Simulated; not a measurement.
**Phonons of Be (Im-3m, 1 atom in the cell) against volume**

Aim: how the phonons of Be (Im-3m, 1 atom in the cell) shift with volume, and the thermal expansion that follows.

Calculated with an electronic-structure code; DFT PBEsol, scalar-relativistic, plane waves, PAW.

Most raw output is cut from this account.

This is not the structure that Be takes at ambient pressure and room temperature (hexagonal, No. 194); it is a model or a phase of other conditions.

## 1. The starting structure

The structure is cubic, space group Im-3m (No. 229). The conventional cell has a = 2.493 Å, b = 2.493 Å, c = 2.493 Å, α = 90.00°, β = 90.00°, γ = 90.00°. Nearest to Be lie 8 Be at 2.16 Å.

As a file:

```cif
data_structure
_symmetry_space_group_name_H-M 'Im-3m'
_symmetry_Int_Tables_number 229
_cell_length_a 2.4929
_cell_length_b 2.4929
_cell_length_c 2.4929
_cell_angle_alpha 90.000
_cell_angle_beta 90.000
_cell_angle_gamma 90.000
_cell_volume 15.49
loop_
_atom_site_label
_atom_site_type_symbol
_atom_site_symmetry_multiplicity
_atom_site_Wyckoff_symbol
_atom_site_fract_x
_atom_site_fract_y
_atom_site_fract_z
_atom_site_occupancy
Be1 Be 2 a 0.00000 0.00000 0.00000 1
```

## 2. The dispersion

The cell comes from relaxations at this level that are not shown. Stability and thermal properties need the whole zone. Linear response on a 6×6×6 q mesh gives force constants as far as a supercell of that size would.

Contents of input.yaml:

```yaml
crystal:
  lattice:
    - [-1.2464343307, 1.2464343307, 1.2464343307]
    - [1.2464343307, -1.2464343307, 1.2464343307]
    - [1.2464343307, 1.2464343307, -1.2464343307]
  atoms:
    - { symbol: Be, position: [0.0, 0.0, 0.0] }
kpoints:
  mp_grid: { grid: [24, 24, 24] }
hamiltonian:
  xc: pbesol
scf:
  occupations: { method: methfessel_paxton, width: 0.15 }
output:
  eigenvalues: true
phonons:
  method: dfpt
  qmesh: [6, 6, 6]
  temperatures: { t_max: 1000, t_step: 50 }
  qpath:
    path:
      - [[0.0, 0.0, 0.0], [0.5, -0.5, 0.5], [0.0, 0.0, 0.5], [0.0, 0.0, 0.0], [0.25, 0.25, 0.25], [0.5, -0.5, 0.5]]
      - [[0.25, 0.25, 0.25], [0.0, 0.0, 0.5]]
    npoints: 10
```

On the command line:

```bash
> dft run input.yaml --threads 4 --pin off --max-ram 7168MiB --backend cpu --events-out ev --progress --plain --runs-dir out
```

It took 2.6 min on 4 threads of Arm Neoverse V1, shared host; peak memory 1.5 GiB.

This step gave:

```
volume per atom                                         : 7.746 Å³
gap on the k-mesh                                       : 0 eV
sum-rule residual before enforcement                    : 1.63e-5 eV/Å²
lowest frequency on the path                            : -39.98 cm⁻¹
highest frequency on the path or at a solved wavevector : 686.1 cm⁻¹
lowest mode on the q mesh (acoustic modes at Γ apart)   : -39.98 cm⁻¹
```

Frequencies (cm⁻¹) solved at each irreducible wavevector; negative means imaginary. Frequencies by wavevector, by row:

```
q in reciprocal lattice units  star  mode 1  mode 2  mode 3
                        0 0 0     1       0       0       0
                   0 0 0.1667    12    80.3   317.3   362.4
                   0 0 0.3333    12    58.8   531.3   582.4
                     0 0 -0.5     6     -40   604.9   669.8
              0 0.1667 0.1667    24     213   340.2   592.1
              0 0.1667 0.3333    48   268.9     536   657.1
              0 0.3333 0.3333     8   422.2   561.2   561.2
         0.1667 0.1667 0.1667     8   276.7   276.7   686.1
         0.1667 0.1667 0.3333    12   269.1   510.7   552.5
        0.1667 0.1667 -0.1667     6   358.6   379.4   379.4
        0.1667 0.3333 -0.3333    24   398.1   543.4   588.9
             0.1667 -0.5 -0.5    12   397.3   619.1   679.6
          0.1667 -0.5 -0.3333    24   494.3   580.9   651.5
        0.3333 0.3333 -0.3333     6   594.1   594.1   603.5
             0.3333 -0.5 -0.5    12     595   637.4   641.7
               -0.5 -0.5 -0.5     1   664.6   664.6   664.6
```

Symmetry leaves 16 wavevectors to solve. The lowest mode among them, the acoustic zeros apart, lies at q = (0, 0, -0.5) and is imaginary, 40.0i cm⁻¹, so the energy falls along it.

## 3. Relaxing at another volume, volume ratio 0.97

The volume is scaled by 0.97 and held; symmetry leaves nothing to relax, so this is a single point. The modes can then be followed against volume.

input.yaml, the sections that differ from step 2:

```yaml
crystal:
  lattice:
    - [-1.2338432241, 1.2338432241, 1.2338432241]
    - [1.2338432241, -1.2338432241, 1.2338432241]
    - [1.2338432241, 1.2338432241, -1.2338432241]
  atoms:
    - { symbol: Be, position: [0.0, 0.0, 0.0] }
output:
  forces: true
  stress: true
  eigenvalues: true
# kpoints, hamiltonian, scf: as in step 2
# phonons: removed
```

Elapsed: 0.55 s, on 4 threads; peak memory 0.27 GiB.

Numbers from this step:

| Quantity | Value |
| --- | --- |
| pressure | 4.008 GPa |
| volume per atom | 7.513 Å³ |

The run ends at a pressure of 4.01 GPa.

## 4. Phonons at the other volume, volume ratio 0.97

The phonons are repeated at this volume on the same k and q meshes.

input.yaml, the sections that differ from step 3:

```yaml
output:
  eigenvalues: true
phonons:
  method: dfpt
  qmesh: [6, 6, 6]
  temperatures: { t_max: 1000, t_step: 50 }
  qpath:
    path:
      - [[0.0, 0.0, 0.0], [0.5, -0.5, 0.5], [0.0, 0.0, 0.5], [0.0, 0.0, 0.0], [0.25, 0.25, 0.25], [0.5, -0.5, 0.5]]
      - [[0.25, 0.25, 0.25], [0.0, 0.0, 0.5]]
    npoints: 10
# crystal, kpoints, hamiltonian, scf: as in step 3
```

Wall time 2.5 min (4 threads); peak memory 1.5 GiB; 8.6 min of CPU time.

This step gave:

| Item | Value |
| --- | --- |
| sum-rule residual before enforcement | 1.23e-5 eV/Å² |
| lowest frequency on the path | 0 cm⁻¹ |
| highest frequency on the path or at a solved wavevector | 712.2 cm⁻¹ |
| mean frequency | 495.8 cm⁻¹ |
| Debye temperature (second moment) | 973 K |
| logarithmic mean frequency | 455.2 cm⁻¹ |
| lowest mode on the q mesh (acoustic modes at Γ apart) | 55.78 cm⁻¹ |
| zero-point energy per atom | 92.2 meV |
| heat capacity at 300 K | 15.76 J/(mol atoms K) |
| vibrational entropy at 300 K | 10.95 J/(mol atoms K) |

Frequencies (cm⁻¹) solved at each irreducible wavevector; negative means imaginary. Frequencies by wavevector, by row:

```
q in reciprocal lattice units  star  mode 1  mode 2  mode 3
                        0 0 0     1       0       0       0
                   0 0 0.1667    12    87.6     326   377.2
                   0 0 0.3333    12    88.7   546.6   607.3
                     0 0 -0.5     6    55.8   622.5   698.5
              0 0.1667 0.1667    24     227   356.1     614
              0 0.1667 0.3333    48   283.8   556.1   683.4
              0 0.3333 0.3333     8   436.1   586.9   586.9
         0.1667 0.1667 0.1667     8   298.6   298.6   712.2
         0.1667 0.1667 0.3333    12   290.7     532   579.2
        0.1667 0.1667 -0.1667     6   376.5   392.8   392.8
        0.1667 0.3333 -0.3333    24   412.5   561.4   614.5
             0.1667 -0.5 -0.5    12   411.9   639.2   709.1
          0.1667 -0.5 -0.3333    24   510.9   604.5   678.9
        0.3333 0.3333 -0.3333     6   616.9   616.9     628
             0.3333 -0.5 -0.5    12   617.1     665   666.3
               -0.5 -0.5 -0.5     1   690.7   690.7   690.7
```

The highest frequency on the path or at a solved wavevector is 712.2 cm⁻¹, +26.1 cm⁻¹ against the base run.

## 5. Relaxing at another volume, volume ratio 1.03

The volume is scaled by 1.03 and held; symmetry leaves nothing to relax, so this is a single point. The modes can then be followed against volume.

input.yaml, the sections that differ from step 4:

```yaml
crystal:
  lattice:
    - [-1.2587760673, 1.2587760673, 1.2587760673]
    - [1.2587760673, -1.2587760673, 1.2587760673]
    - [1.2587760673, 1.2587760673, -1.2587760673]
  atoms:
    - { symbol: Be, position: [0.0, 0.0, 0.0] }
output:
  forces: true
  stress: true
  eigenvalues: true
# kpoints, hamiltonian, scf: as in step 4
# phonons: removed
```

The job ended after 0.54 s (4 threads; peak memory 0.27 GiB).

Numbers from this step:

- pressure: -3.547 GPa
- volume per atom: 7.978 Å³

The run ends at a pressure of -3.55 GPa.

## 6. Phonons at the other volume, volume ratio 1.03

input.yaml, the sections that differ from step 5:

```yaml
output:
  eigenvalues: true
phonons:
  method: dfpt
  qmesh: [6, 6, 6]
  temperatures: { t_max: 1000, t_step: 50 }
  qpath:
    path:
      - [[0.0, 0.0, 0.0], [0.5, -0.5, 0.5], [0.0, 0.0, 0.5], [0.0, 0.0, 0.0], [0.25, 0.25, 0.25], [0.5, -0.5, 0.5]]
      - [[0.25, 0.25, 0.25], [0.0, 0.0, 0.5]]
    npoints: 10
# crystal, kpoints, hamiltonian, scf: as in step 5
```

It took 2.6 min on 4 threads; peak memory 1.6 GiB; 8.8 min of CPU time.

Numbers from this step:

- sum-rule residual before enforcement: 2.09e-5 eV/Å²
- lowest frequency on the path: -76.56 cm⁻¹
- highest frequency on the path or at a solved wavevector: 661.0 cm⁻¹
- lowest mode on the q mesh (acoustic modes at Γ apart): -76.56 cm⁻¹

Frequencies (cm⁻¹) solved at each irreducible wavevector; negative means imaginary. Frequencies by wavevector, by row:

```
q in reciprocal lattice units  star  mode 1  mode 2  mode 3
                        0 0 0     1       0       0       0
                   0 0 0.1667    12    72.9     309   348.1
                   0 0 0.3333    12     -31   516.8   558.5
                     0 0 -0.5     6   -76.6     588   642.2
              0 0.1667 0.1667    24   198.7   324.2   571.1
              0 0.1667 0.3333    48   254.2   516.6   632.1
              0 0.3333 0.3333     8     409   536.7   536.7
         0.1667 0.1667 0.1667     8     254     254     661
         0.1667 0.1667 0.3333    12   247.9   490.2     527
        0.1667 0.1667 -0.1667     6     341   366.5   366.5
        0.1667 0.3333 -0.3333    24   384.3   526.2   563.9
             0.1667 -0.5 -0.5    12   383.6   600.1   651.3
          0.1667 -0.5 -0.3333    24   478.4     558   625.1
        0.3333 0.3333 -0.3333     6   572.3   572.3   579.7
             0.3333 -0.5 -0.5    12   574.1     611     618
               -0.5 -0.5 -0.5     1   639.7   639.7   639.7
```

The highest frequency on the path or at a solved wavevector is 661.0 cm⁻¹, -25.1 cm⁻¹ against the base run.

## 7. Grüneisen parameters

The Grüneisen parameter of a mode is minus the logarithmic change of its frequency with volume, −d ln ω / d ln V; weighted by heat capacity it gives the expansion.

This step gave:

```yaml
bulk_modulus: 125.9 GPa
```

Phonon branches along the path, in cm⁻¹:

```
    point  branch 1  branch 2  branch 3
        Γ         0         0         0
  halfway       500       500       511
        H       665       665       665
  halfway       506       629       659
        N       -40       605       670
  halfway        73       444       481
        Γ         0         0         0
  halfway       206       206       646
        P       426       426       426
  halfway       480       605       605
        H       665       665       665
jump to P       426       426       426
  halfway       212       562       596
        N       -40       605       670
```

The same for volume x 0.97:

```
point  branch 1  branch 2  branch 3
    Γ         0         0         0
    H       691       691       691
    N        56       622       698
    Γ         0         0         0
    P       450       450       450
    H       691       691       691
    P       450       450       450
    N        56       622       698
```

The same for volume x 1.03:

```
point  branch 1  branch 2  branch 3
    Γ         0         0         0
    H       640       640       640
    N       -77       588       642
    Γ         0         0         0
    P       402       402       402
    H       640       640       640
    P       402       402       402
    N       -77       588       642
```

## 8. Summary of results

| Item | Value |
| --- | --- |
| bulk modulus | 126 GPa |

No expansion is given, because modes are imaginary at one volume or more. Branches are matched by rank, so values near crossings are rough. With no gap, or one that is small against the smearing, the frequencies hang on the k mesh and the smearing, most of all near Kohn anomalies. A phonon run warned that its eigensolver left some bands unconverged in a pass.

[Logs are printed without paths, hosts, clocks, repeated set-up lines and the standing remarks that a program may print on its own settings, such as how far it seeks lower states.]

[Hosts, paths, dates, database ids (printed as entryN), source tags and the programs' standing remarks are cut or masked in the printed files.]
